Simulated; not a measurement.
**Magnetic state of Cr3Se4 from several starts**

A self-consistent run ends on one state, which hangs on the start. Several orders of Cr3Se4 are therefore started and their energies compared.

Method: PBEsol with U = 3.5 eV on Cr d; plane-wave spin-polarised DFT, collinear, default PAW files, self-consistent single point.

## 1. The structure

It takes space group C2/m (No. 12, monoclinic). Conventional cell: a = 13.133 Å, b = 3.607 Å, c = 6.299 Å, α = 90.00°, β = 116.78°, γ = 90.00°. Nearest to Cr lie 6 Se at 2.55 to 2.59 Å. Nearest to Cr lie 6 Se at 2.48 to 2.63 Å. Nearest to Se lie 5 Cr at 2.54 to 2.63 Å. Nearest to Se lie 4 Cr at 2.48 to 2.55 Å. Farther neighbours and most contacts between anions are not listed.

## 2. Run 1 (ferro +++)

The first start has every moment pointing the same way.

The input, input.yaml:

```yaml
crystal:
  lattice:
    - [6.5664144014, -1.8035, 0.0]
    - [6.5664144014, 1.8035, 0.0]
    - [-2.8376305473, 0.0, 5.623633512]
  atoms:
    - { symbol: Cr, position: [0.5, 0.5, 0.5], spin: 3.0 }
    - { symbol: Cr, position: [0.24, 0.24, 0.218], spin: 3.0 }
    - { symbol: Cr, position: [0.76, 0.76, 0.782], spin: 3.0 }
    - { symbol: Se, position: [0.866, 0.866, 0.53] }
    - { symbol: Se, position: [0.134, 0.134, 0.47] }
    - { symbol: Se, position: [0.379, 0.379, 0.05] }
    - { symbol: Se, position: [0.621, 0.621, 0.95] }
magnetization:
  spin_polarized: true
kpoints:
  mp_grid: { grid: [8, 8, 6] }
hamiltonian:
  xc: pbesol
  hubbard:
    sites: [{ species: Cr, l: d, u_eff: 3.5 }]
    projectors: ortho-atomic
scf:
  occupations: { method: fermi_dirac, width: 0.02 }
checkpoint:
  write: ground.run
  compress: false
  write_wavefunctions: false
  write_every: 100000
```

Command:

```sh
> dft run input.yaml --threads 4 --pin off --max-ram 8192MiB --backend cpu --events-out ev --progress --plain --runs-dir out
```

Numbers of over 12 decimals in the logs are rounded to 6 here.

Log:

```text
Engine: dft, aarch64-unknown-linux-gnu
Pseudopotentials: kind: paw
Pseudopotential: Cr, paw, valence charge 14, recommended cutoff 420 eV (normal), Cr.paw
Pseudopotential: Se, paw, valence charge 16, recommended cutoff 420 eV (normal), Se.paw
Functional definition: PBEsol
  exchange = pbesol_x
  correlation = pbesol_c
Crystal: 7 atoms, lattice volume = 133.196 Å³
Basis set: ecut = 420 eV, 2585 PW (Γ)
Bands: 69, of which v1, the nominal top of the filled ones, is band 53 counted from 1 (52 counted from 0)
Symmetry: 4 space group operations
Space group: C2/m (ITA 12), of the structure as read, at distance tolerance 5.1e-5 Å
Magnetic group: BNS 12.58 (UNI 65), of the structure as read, at distance tolerance 5.1e-5 Å
k-points: 114 of 384
Non-local potential: Cr, projectors of the file, l = 0: 3, l = 1: 2, l = 2: 3, l = 3: 1
Non-local potential: Se, projectors of the file, l = 0: 2, l = 1: 2, l = 2: 3, l = 3: 1
PAW form: soft (Blöchl's): semilocal exchange-correlation on the pseudo side does not see the compensation charge
PAW frozen core: Cr, regenerated for the run's functional, and the local potential with it (the file was generated under x = pbe(κ = 0.804, μ = 0.219515), c = pbe(β = 0.066725))
PAW frozen core: Se, regenerated for the run's functional, and the local potential with it (the file was generated under x = pbe(κ = 0.804, μ = 0.219515), c = pbe(β = 0.066725))
PAW one-centre angular grid: Cr, 590 points (default); XC on 64 Gauss nodes
PAW one-centre angular grid: Se, 590 points (default); XC on 64 Gauss nodes
Initial density: superposition of atomic densities (chi_scale 0.1, normalization cell, long waves kept (reshape's long-wave potential 0.05 eV rms))
Starting moments: Σ|m| = 9 μB on 3 of 7 sites
Initial wavefunctions: pseudopotential atomic-orbital guess
Functional: x = pbesol(κ = 0.804, μ = 0.123457), c = pbesol(β = 0.046)
SCF iter   1: F=—  HF=-31741.179773 eV  |F-HF|=—  |Δ(HF+E_count)|=         —  Δρ=5.58e-2 (↑5.58e-2 ↓2.64e-2)  dr2=9.40e0  dr2_m=1.15e0  M=10.058 μB ∫|m|=12.202 μB  β_m=1.00  ethr=3.10e-3  ⟨swp⟩=5.9  Hψ=52014  notcnv=0  defer=14
preconditioner: auto → Kerker (q_TF=auto, 2.626 Å⁻¹)  [metal: Δε(μ)=0.005 eV  Ē_g=8.765 eV  σ=0.020 eV  W_gap=0.07  n_scr=38 (ndim 8)  ℏωp=20.9 eV  f_vac=0.015  D(μ)=2.58/eV (n_scr^D=12)]
spin=Collinear: Kerker preconditioning applied to the charge; magnetization (m = ρ↑ − ρ↓) channel mixes plain (no charge-response kernel on spin).
SCF iter   2: F=—  HF=-31741.285813 eV  |F-HF|=—  |Δ(HF+E_count)|=   1.06e-1  Δρ=1.76e-2 (↑1.76e-2 ↓1.38e-2)  dr2=2.59e0  dr2_m=3.03e-2  M=10.000 μB ∫|m|=12.686 μB  β_m=1.00  ethr=3.10e-3  ⟨swp⟩=2.0  Hψ=23429  notcnv=0  defer=1346
SCF iter   3: F=—  HF=-31741.540032 eV  |F-HF|=—  |Δ(HF+E_count)|=   2.54e-1  Δρ=1.21e-2 (↑1.21e-2 ↓9.43e-3)  dr2=1.10e0  dr2_m=7.97e-3  M=10.000 μB ∫|m|=12.737 μB  β_m=0.30  ethr=2.44e-3  ⟨swp⟩=2.0  Hψ=16911  notcnv=0  defer=1346
SCF iter   4: F=—  HF=-31741.563650 eV  |F-HF|=—  |Δ(HF+E_count)|=   2.36e-2  Δρ=3.42e-3 (↑3.10e-3 ↓3.42e-3)  dr2=9.71e-2  dr2_m=2.71e-3  M=10.000 μB ∫|m|=12.741 μB  β_m=1.00  ethr=1.04e-3  ⟨swp⟩=2.5  Hψ=20912  notcnv=0  defer=1346
SCF iter   5: F=—  HF=-31741.697654 eV  |F-HF|=—  |Δ(HF+E_count)|=   1.34e-1  Δρ=2.69e-3 (↑2.69e-3 ↓2.57e-3)  dr2=6.75e-2  dr2_m=3.23e-4  M=10.000 μB ∫|m|=12.754 μB  β_m=0.30  ethr=9.16e-5  ⟨swp⟩=2.2  Hψ=18488  notcnv=0  defer=1358
SCF iter   6: F=—  HF=-31741.777702 eV  |F-HF|=—  |Δ(HF+E_count)|=   8.00e-2  Δρ=4.61e-3 (↑4.61e-3 ↓2.22e-3)  dr2=7.60e-2  dr2_m=2.45e-3  M=10.000 μB ∫|m|=12.829 μB  β_m=1.00  ethr=6.37e-5  ⟨swp⟩=3.0  Hψ=24087  notcnv=0  defer=1352
SCF iter   7: F=—  HF=-31741.802636 eV  |F-HF|=—  |Δ(HF+E_count)|=   2.49e-2  Δρ=1.62e-3 (↑1.34e-3 ↓1.62e-3)  dr2=1.27e-2  dr2_m=1.79e-4  M=10.000 μB ∫|m|=12.790 μB  β_m=0.30  ethr=6.37e-5  ⟨swp⟩=2.3  Hψ=17232  notcnv=0  defer=1353
SCF iter   8: F=—  HF=-31741.819985 eV  |F-HF|=—  |Δ(HF+E_count)|=   1.73e-2  Δρ=9.28e-4 (↑6.25e-4 ↓9.28e-4)  dr2=2.42e-3  dr2_m=3.09e-4  M=10.000 μB ∫|m|=12.765 μB  β_m=0.30  ethr=1.20e-5  ⟨swp⟩=2.5  Hψ=20830  notcnv=0  defer=1353
Mixer restart at iter 8: flushing history
spin-set hold released at iteration 8 (site moments contracting): the magnetisation degrees of freedom join the quasi-Newton model from the next iteration; the mixer history was flushed
SCF iter   9: F=—  HF=-31741.831955 eV  |F-HF|=—  |Δ(HF+E_count)|=   1.20e-2  Δρ=8.29e-4 (↑8.29e-4 ↓6.47e-4)  dr2=7.62e-4  dr2_m=4.82e-4  M=10.000 μB ∫|m|=12.743 μB  β_m=0.65  ethr=2.28e-6  ⟨swp⟩=2.1  Hψ=17942  notcnv=0  defer=1353
SCF iter  10: F=—  HF=-31741.848240 eV  |F-HF|=—  |Δ(HF+E_count)|=   1.63e-2  Δρ=8.16e-4 (↑8.16e-4 ↓3.35e-4)  dr2=1.23e-3  dr2_m=1.68e-4  M=10.000 μB ∫|m|=12.687 μB  β_m=0.67  ethr=7.18e-7  ⟨swp⟩=2.2  Hψ=29075  notcnv=0  defer=1351
SCF iter  11: F=—  HF=-31741.848601 eV  |F-HF|=—  |Δ(HF+E_count)|=   3.60e-4  Δρ=9.58e-4 (↑9.58e-4 ↓1.17e-4)  dr2=1.58e-3  dr2_m=2.91e-4  M=10.000 μB ∫|m|=12.667 μB  β_m=0.66  ethr=7.18e-7  ⟨swp⟩=2.0  Hψ=29169  notcnv=0  defer=1354
SCF iter  12: F=—  HF=-31741.848628 eV  |F-HF|=—  |Δ(HF+E_count)|=   2.70e-5  Δρ=2.75e-4 (↑2.75e-4 ↓1.11e-4)  dr2=1.41e-4  dr2_m=2.96e-5  M=10.000 μB ∫|m|=12.655 μB  β_m=0.66  ethr=7.18e-7  ⟨swp⟩=2.0  Hψ=22229  notcnv=0  defer=1354
SCF iter  13: F=—  HF=-31741.848671 eV  |F-HF|=—  |Δ(HF+E_count)|=   4.35e-5  Δρ=1.18e-4 (↑1.18e-4 ↓9.74e-5)  dr2=5.81e-5  dr2_m=2.14e-6  M=10.000 μB ∫|m|=12.651 μB  β_m=0.83  ethr=1.33e-7  ⟨swp⟩=2.0  Hψ=22911  notcnv=0  defer=1354
SCF iter  14: F=—  HF=-31741.848681 eV  |F-HF|=—  |Δ(HF+E_count)|=   1.04e-5  Δρ=3.82e-5 (↑3.82e-5 ↓2.35e-5)  dr2=5.81e-6  dr2_m=6.15e-7  M=10.000 μB ∫|m|=12.648 μB  β_m=0.92  ethr=5.48e-8  ⟨swp⟩=1.8  Hψ=17608  notcnv=0  defer=1354
SCF iter  15: F=—  HF=-31741.848685 eV  |F-HF|=—  |Δ(HF+E_count)|=   3.42e-6  Δρ=1.22e-5 (↑1.22e-5 ↓8.81e-6)  dr2=1.51e-6  dr2_m=2.42e-8  M=10.000 μB ∫|m|=12.647 μB  β_m=0.96  ethr=5.48e-9  ⟨swp⟩=2.0  Hψ=22056  notcnv=0  defer=1354
SCF iter  16: F=—  HF=-31741.848686 eV  |F-HF|=—  |Δ(HF+E_count)|=   6.51e-7  Δρ=1.65e-5 (↑1.65e-5 ↓4.19e-6)  dr2=7.54e-7  dr2_m=7.07e-8  M=10.000 μB ∫|m|=12.647 μB  β_m=0.81  ethr=1.43e-9  ⟨swp⟩=2.0  Hψ=25896  notcnv=0  defer=1354
SCF iter  17: F=—  HF=-31741.848685 eV  |F-HF|=—  |Δ(HF+E_count)|=   1.27e-7  Δρ=9.54e-6 (↑9.54e-6 ↓1.95e-6)  dr2=2.29e-7  dr2_m=2.36e-8  M=10.000 μB ∫|m|=12.647 μB  β_m=0.90  ethr=7.11e-10  ⟨swp⟩=2.0  Hψ=25703  notcnv=0  defer=1354
SCF iter  18: F=-31741.848685 eV  HF=-31741.848685 eV  |F-HF|=4.72e-9  |Δ(HF+E_count)|=   9.07e-9  Δρ=1.49e-6 (↑1.49e-6 ↓6.91e-7)  dr2=1.06e-8  dr2_m=5.21e-10  M=10.000 μB ∫|m|=12.647 μB  ethr=9.43e-11  ⟨swp⟩=2.0  Hψ=28736  notcnv=0
SCF 1 converged in 18 iterations: F = -31741.848685 eV  dr2 = 1.06e-8
  greatest PAW one-centre occupation: 1.000 electrons in one spin orbital (limit 2), on the Cr atom at site 2 (counted from 0), in its partial waves of l = 0
SCF converged after 18 iterations
Magnetization: 10.0000 μB (58.0000 up, 48.0000 down)
Absolute magnetization: 12.5735 μB (∫|ρ↑−ρ↓|, with the PAW one-centre terms)
Spin contamination: 0.7952 ħ² per cell (⟨S²⟩ above its minimum at these occupations)
Per-site moments (μB) at R_I (Å): [(3.469928, 1.051798), (3.269587, 1.024445), (3.269587, 1.024445), (-0.236477, 1.047495), (-0.236477, 1.047495), (-0.263305, 1.024445), (-0.263305, 1.024445)]
Free energy (F): -31741.848685 eV
Harris-Foulkes:  -31741.848685 eV  (|F-HF|=4.72e-9)
Internal energy: -31741.845483 eV  (E = F + TS)
E sigma→0 (E₀):  -31741.847084 eV
Entropy (-TS):   -0.003202 eV (-0.457 meV/atom)
Fermi energy:    11.396478 eV
--- Per-component energies (eV) ---
  E_band       = -2105.517684
  E_kinetic    = 1506.879987
  E_local      = -14156.812625  (includes V_loc(G=0)·N_el)
  E_nonlocal   = -2113.325382
  E_hartree    = 6728.766819
  E_xc         = -827.893532
  E_vxc        = -923.310345  (∫ρ·V_xc dr)
  E_hubbard    = 4.941928  (on-site DFT+U / exact-exchange correction)
  E_vhub       = -15.454157  (the Hubbard potential's part of the band-sum identity)
  E_paw        = -10985.130199  (= ΣΔE_a)
  E_vpaw       = 138.975640  (= ΣTr[D̂ρ^β])
  E_aug_tail   = -0.001299  (compensation charges beyond the density's cutoff)
  E_ewald      = -11903.784981
  E_core_change = 4.513800  (= ΣΔE_core)
  E_smearing   = -0.003202  (= −TS)
  E_closure    = -0.000000  (closes the sum)
  Σ components = -31741.848685   (vs F -31741.848685, Δ=0.00e0)
Occupation matrices written to <dir>
```

It took 60 s on 4 threads of Arm Neoverse V1, shared host; peak memory 1.9 GiB.

The column dr2 measures how far the density is from self-consistency, as an energy; F and HF (Harris–Foulkes) agree once it is small.

Site moment by atom:

```
atom  site moment (μB)
 Cr1              3.47
 Cr2              3.27
 Cr3              3.27
 Se4             -0.24
 Se5             -0.24
 Se6             -0.26
 Se7             -0.26
```

The run ends ferromagnetic, with moments up to 3.47 μB.

## 3. Order 2, typed as ferri +−−

Now an order with opposed moments, at the same cutoff and smearing.

To compare like with like, the orbital state of the lowest run so far is carried over.

The input, input.yaml:

```yaml
crystal:
  lattice:
    - [6.5664144014, -1.8035, 0.0]
    - [6.5664144014, 1.8035, 0.0]
    - [-2.8376305473, 0.0, 5.623633512]
  atoms:
    - { symbol: Cr, position: [0.5, 0.5, 0.5], spin: 3.0 }
    - { symbol: Cr, position: [0.24, 0.24, 0.218], spin: -3.0 }
    - { symbol: Cr, position: [0.76, 0.76, 0.782], spin: -3.0 }
    - { symbol: Se, position: [0.866, 0.866, 0.53] }
    - { symbol: Se, position: [0.134, 0.134, 0.47] }
    - { symbol: Se, position: [0.379, 0.379, 0.05] }
    - { symbol: Se, position: [0.621, 0.621, 0.95] }
magnetization:
  spin_polarized: true
kpoints:
  mp_grid: { grid: [8, 8, 6] }
hamiltonian:
  xc: pbesol
  hubbard:
    occupation_matrices:
      a0_more:
        matrix:
          - [0.7605, 0.0531, 0.0, 0.0057, 0.0]
          - [0.0531, 0.9646, 0.0, -0.0058, 0.0]
          - [0.0, 0.0, 0.9707, 0.0, -0.0315]
          - [0.0057, -0.0058, 0.0, 0.9872, 0.0]
          - [0.0, 0.0, -0.0315, 0.0, 0.6874]
      a0_less:
        matrix:
          - [0.1583, -0.0214, 0.0, -0.0023, 0.0]
          - [-0.0214, 0.0564, 0.0, -0.0103, 0.0]
          - [0.0, 0.0, 0.0429, 0.0, 0.0115]
          - [-0.0023, -0.0103, 0.0, 0.0483, 0.0]
          - [0.0, 0.0, 0.0115, 0.0, 0.1625]
      a1_more:
        matrix:
          - [0.9592, 0.0544, 0.0, 0.0569, 0.0]
          - [0.0544, 0.8279, 0.0, -0.1573, 0.0]
          - [0.0, 0.0, 0.7356, 0.0, 0.1346]
          - [0.0569, -0.1573, 0.0, 0.8284, 0.0]
          - [0.0, 0.0, 0.1346, 0.0, 0.9082]
      a1_less:
        matrix:
          - [0.0566, -0.0199, 0.0, -0.0233, 0.0]
          - [-0.0199, 0.1299, 0.0, 0.0717, 0.0]
          - [0.0, 0.0, 0.166, 0.0, -0.0561]
          - [-0.0233, 0.0717, 0.0, 0.1263, 0.0]
          - [0.0, 0.0, -0.0561, 0.0, 0.0821]
      a2_more:
        matrix:
          - [0.9592, 0.0544, 0.0, 0.0569, 0.0]
          - [0.0544, 0.8279, 0.0, -0.1573, 0.0]
          - [0.0, 0.0, 0.7356, 0.0, 0.1346]
          - [0.0569, -0.1573, 0.0, 0.8284, 0.0]
          - [0.0, 0.0, 0.1346, 0.0, 0.9082]
      a2_less:
        matrix:
          - [0.0566, -0.0199, 0.0, -0.0233, 0.0]
          - [-0.0199, 0.1299, 0.0, 0.0717, 0.0]
          - [0.0, 0.0, 0.166, 0.0, -0.0561]
          - [-0.0233, 0.0717, 0.0, 0.1263, 0.0]
          - [0.0, 0.0, -0.0561, 0.0, 0.0821]
    sites:
      - { site: 0, l: d, u_eff: 3.5, starting_ns: [{ spin: up, occupation_matrix: a0_more }, { spin: down, occupation_matrix: a0_less }] }
      - { site: 1, l: d, u_eff: 3.5, starting_ns: [{ spin: up, occupation_matrix: a1_less }, { spin: down, occupation_matrix: a1_more }] }
      - { site: 2, l: d, u_eff: 3.5, starting_ns: [{ spin: up, occupation_matrix: a2_less }, { spin: down, occupation_matrix: a2_more }] }
    projectors: ortho-atomic
scf:
  occupations: { method: fermi_dirac, width: 0.02 }
  lower_state_search: "off"
checkpoint:
  write: ground.run
  compress: false
  write_wavefunctions: false
  write_every: 100000
```

Log:

```text
[...]
Crystal: 7 atoms, lattice volume = 133.196 Å³
Basis set: ecut = 420 eV, 2585 PW (Γ)
Bands: 69, of which v1, the nominal top of the filled ones, is band 53 counted from 1 (52 counted from 0)
Symmetry: 4 space group operations
[...]
k-points: 114 of 384
[...]
Starting moments: Σ|m| = 9 μB on 3 of 7 sites
[...]
SCF iter   1: F=—  HF=-31741.273183 eV  |F-HF|=—  |Δ(HF+E_count)|=         —  Δρ=4.12e-2 (↑3.72e-2 ↓4.12e-2)  dr2=7.47e0  dr2_m=9.51e-1  M=-2.875 μB ∫|m|=11.558 μB  β_m=1.00  ethr=3.10e-3  ⟨swp⟩=5.9  Hψ=51881  notcnv=0  defer=47
[...]
SCF iter  20: F=-31741.291704 eV  HF=-31741.291704 eV  |F-HF|=1.65e-8  |Δ(HF+E_count)|=   1.95e-7  Δρ=2.10e-6 (↑2.10e-6 ↓1.56e-6)  dr2=1.73e-8  dr2_m=1.69e-9  M=-2.815 μB ∫|m|=11.735 μB  ethr=9.43e-11  ⟨swp⟩=3.0  Hψ=36819  notcnv=0
SCF 1 converged in 20 iterations: F = -31741.291704 eV  dr2 = 1.73e-8
[...]
SCF converged after 20 iterations
Magnetization: -2.8155 μB (51.5923 up, 54.4077 down)
Absolute magnetization: 11.7198 μB (∫|ρ↑−ρ↓|, with the PAW one-centre terms)
[...]
Per-site moments (μB) at R_I (Å): [(3.376128, 1.051798), (-3.178011, 1.024445), (-3.178011, 1.024445), (0.047567, 1.047495), (0.047567, 1.047495), (0.146793, 1.024445), (0.146793, 1.024445)]
Free energy (F): -31741.291704 eV
[...]
Internal energy: -31741.286907 eV  (E = F + TS)
E sigma→0 (E₀):  -31741.289305 eV
Entropy (-TS):   -0.004797 eV (-0.685 meV/atom)
Fermi energy:    11.501552 eV
[...]
--- Specified on-site occupations, and those of the state reported ---
  electrons in the specified blocks: 14.4792 specified, 14.4174 found
  site 0 (l=d) ↑: largest change of an orbital's occupation 0.2255; electrons 4.3704 specified, 4.2871 found; spectral distance 0.1718
  site 2 (l=d) ↓: largest change of an orbital's occupation 0.0757; electrons 4.2593 specified, 4.1887 found; spectral distance 0.0678
[...]
Occupation matrices written to <dir>
```

Run time: 63 s. Hardware: 4 threads; peak memory 1.9 GiB.

Site moment by atom:

```
atom  site moment (μB)
 Cr1              3.38
 Cr2             -3.18
 Cr3             -3.18
 Se4              0.05
 Se5              0.05
 Se6              0.15
 Se7              0.15
```

The run ends ferrimagnetic, with moments up to 3.38 μB, 79.6 meV an atom above the first run in free energy.

## 4. Order 3, typed as antiferro q=(0,1/2,1/2) +−+−−+

Wavevectors q are in fractions of the reciprocal vectors of the first cell as typed.

The shells start from the occupation matrices of the lowest run so far, in the hope that the orders share one orbital state.

The cell is doubled to 14 atoms to hold this order.

input.yaml: that of step 3 with these lines changed.

```diff
@@ -3,12 +3,19 @@
     - [6.5664144014, -1.8035, 0.0]
-    - [6.5664144014, 1.8035, 0.0]
-    - [-2.8376305473, 0.0, 5.623633512]
+    - [13.1328288028, 3.607, 0.0]
+    - [3.7287838541, 1.8035, 5.623633512]
   atoms:
-    - { symbol: Cr, position: [0.5, 0.5, 0.5], spin: 3.0 }
-    - { symbol: Cr, position: [0.24, 0.24, 0.218], spin: -3.0 }
-    - { symbol: Cr, position: [0.76, 0.76, 0.782], spin: -3.0 }
-    - { symbol: Se, position: [0.866, 0.866, 0.53] }
-    - { symbol: Se, position: [0.134, 0.134, 0.47] }
-    - { symbol: Se, position: [0.379, 0.379, 0.05] }
-    - { symbol: Se, position: [0.621, 0.621, 0.95] }
+    - { symbol: Cr, position: [0.5, 0.0, 0.5], spin: 3.0 }
+    - { symbol: Cr, position: [0.5, 0.5, 0.5], spin: -3.0 }
+    - { symbol: Cr, position: [0.24, 0.011, 0.218], spin: 3.0 }
+    - { symbol: Cr, position: [0.24, 0.511, 0.218], spin: -3.0 }
+    - { symbol: Cr, position: [0.76, 0.989, 0.782], spin: -3.0 }
+    - { symbol: Cr, position: [0.76, 0.489, 0.782], spin: 3.0 }
+    - { symbol: Se, position: [0.866, 0.168, 0.53] }
+    - { symbol: Se, position: [0.866, 0.668, 0.53] }
+    - { symbol: Se, position: [0.134, 0.832, 0.47] }
+    - { symbol: Se, position: [0.134, 0.332, 0.47] }
+    - { symbol: Se, position: [0.379, 0.1645, 0.05] }
+    - { symbol: Se, position: [0.379, 0.6645, 0.05] }
+    - { symbol: Se, position: [0.621, 0.8355, 0.95] }
+    - { symbol: Se, position: [0.621, 0.3355, 0.95] }
 magnetization:
@@ -16,3 +23,3 @@
 kpoints:
-  mp_grid: { grid: [8, 8, 6] }
+  mp_grid: { grid: [8, 5, 5] }
 hamiltonian:
@@ -65,4 +72,7 @@
       - { site: 0, l: d, u_eff: 3.5, starting_ns: [{ spin: up, occupation_matrix: a0_more }, { spin: down, occupation_matrix: a0_less }] }
-      - { site: 1, l: d, u_eff: 3.5, starting_ns: [{ spin: up, occupation_matrix: a1_less }, { spin: down, occupation_matrix: a1_more }] }
-      - { site: 2, l: d, u_eff: 3.5, starting_ns: [{ spin: up, occupation_matrix: a2_less }, { spin: down, occupation_matrix: a2_more }] }
+      - { site: 1, l: d, u_eff: 3.5, starting_ns: [{ spin: up, occupation_matrix: a0_less }, { spin: down, occupation_matrix: a0_more }] }
+      - { site: 2, l: d, u_eff: 3.5, starting_ns: [{ spin: up, occupation_matrix: a1_more }, { spin: down, occupation_matrix: a1_less }] }
+      - { site: 3, l: d, u_eff: 3.5, starting_ns: [{ spin: up, occupation_matrix: a1_less }, { spin: down, occupation_matrix: a1_more }] }
+      - { site: 4, l: d, u_eff: 3.5, starting_ns: [{ spin: up, occupation_matrix: a2_less }, { spin: down, occupation_matrix: a2_more }] }
+      - { site: 5, l: d, u_eff: 3.5, starting_ns: [{ spin: up, occupation_matrix: a2_more }, { spin: down, occupation_matrix: a2_less }] }
     projectors: ortho-atomic
```

Log:

```text
[...]
Crystal: 14 atoms, lattice volume = 266.392 Å³
Basis set: ecut = 420 eV, 5179 PW (Γ)
Bands: 138, of which v1, the nominal top of the filled ones, is band 106 counted from 1 (105 counted from 0)
Symmetry: 1 space group operations
[...]
k-points: 101 of 200 (time reversal used)
[...]
Starting moments: Σ|m| = 18 μB on 6 of 14 sites
[...]
Free energy (F): -63482.899050 eV
[...]
Internal energy: -63482.891061 eV  (E = F + TS)
E sigma→0 (E₀):  -63482.895055 eV
Entropy (-TS):   -0.007990 eV (-0.571 meV/atom)
Fermi energy:    11.437175 eV
[...]
--- Specified on-site occupations, and those of the state reported ---
  electrons in the specified blocks: 28.9584 specified, 28.9150 found
[...]
and 4 further, of a largest change up to 0.0328
Occupation matrices written to <dir>
[key lines of the parts left out:]
SCF converged after 22 iterations
Magnetization: 0.0000 μB (106.0000 up, 106.0000 down)
```

The job ended after 5.4 min (4 threads; peak memory 5 GiB; 21 min of CPU time).

Site moment by atom:

```
atom  site moment (μB)
 Cr1              3.44
 Cr2             -3.44
 Cr3              3.16
 Cr4             -3.16
 Cr5             -3.16
 Cr6              3.16
 Se7              0.06
 Se8             -0.06
 Se9             -0.04
Se10              0.04
Se11             -0.12
Se12              0.12
Se13              0.04
Se14             -0.04
```

The run ends antiferromagnetic, with moments up to 3.44 μB, 57.0 meV an atom above the first run in free energy.

(Part 1 of 2 ends here.)

[Logs and program files are shortened in this print: banners, set-up blocks, solver, clock and traceback lines can be left out without a mark of their own.]

[Logs are printed without paths, hosts, clocks, repeated set-up lines and the standing remarks that a program may print on its own settings, such as how far it seeks lower states.]

[Hosts, paths, dates, database ids (printed as entryN), source tags and the programs' standing remarks are cut or masked in the printed files.]

[Where a cell is said to come from a database of computed structures, the database is the Materials Project.]
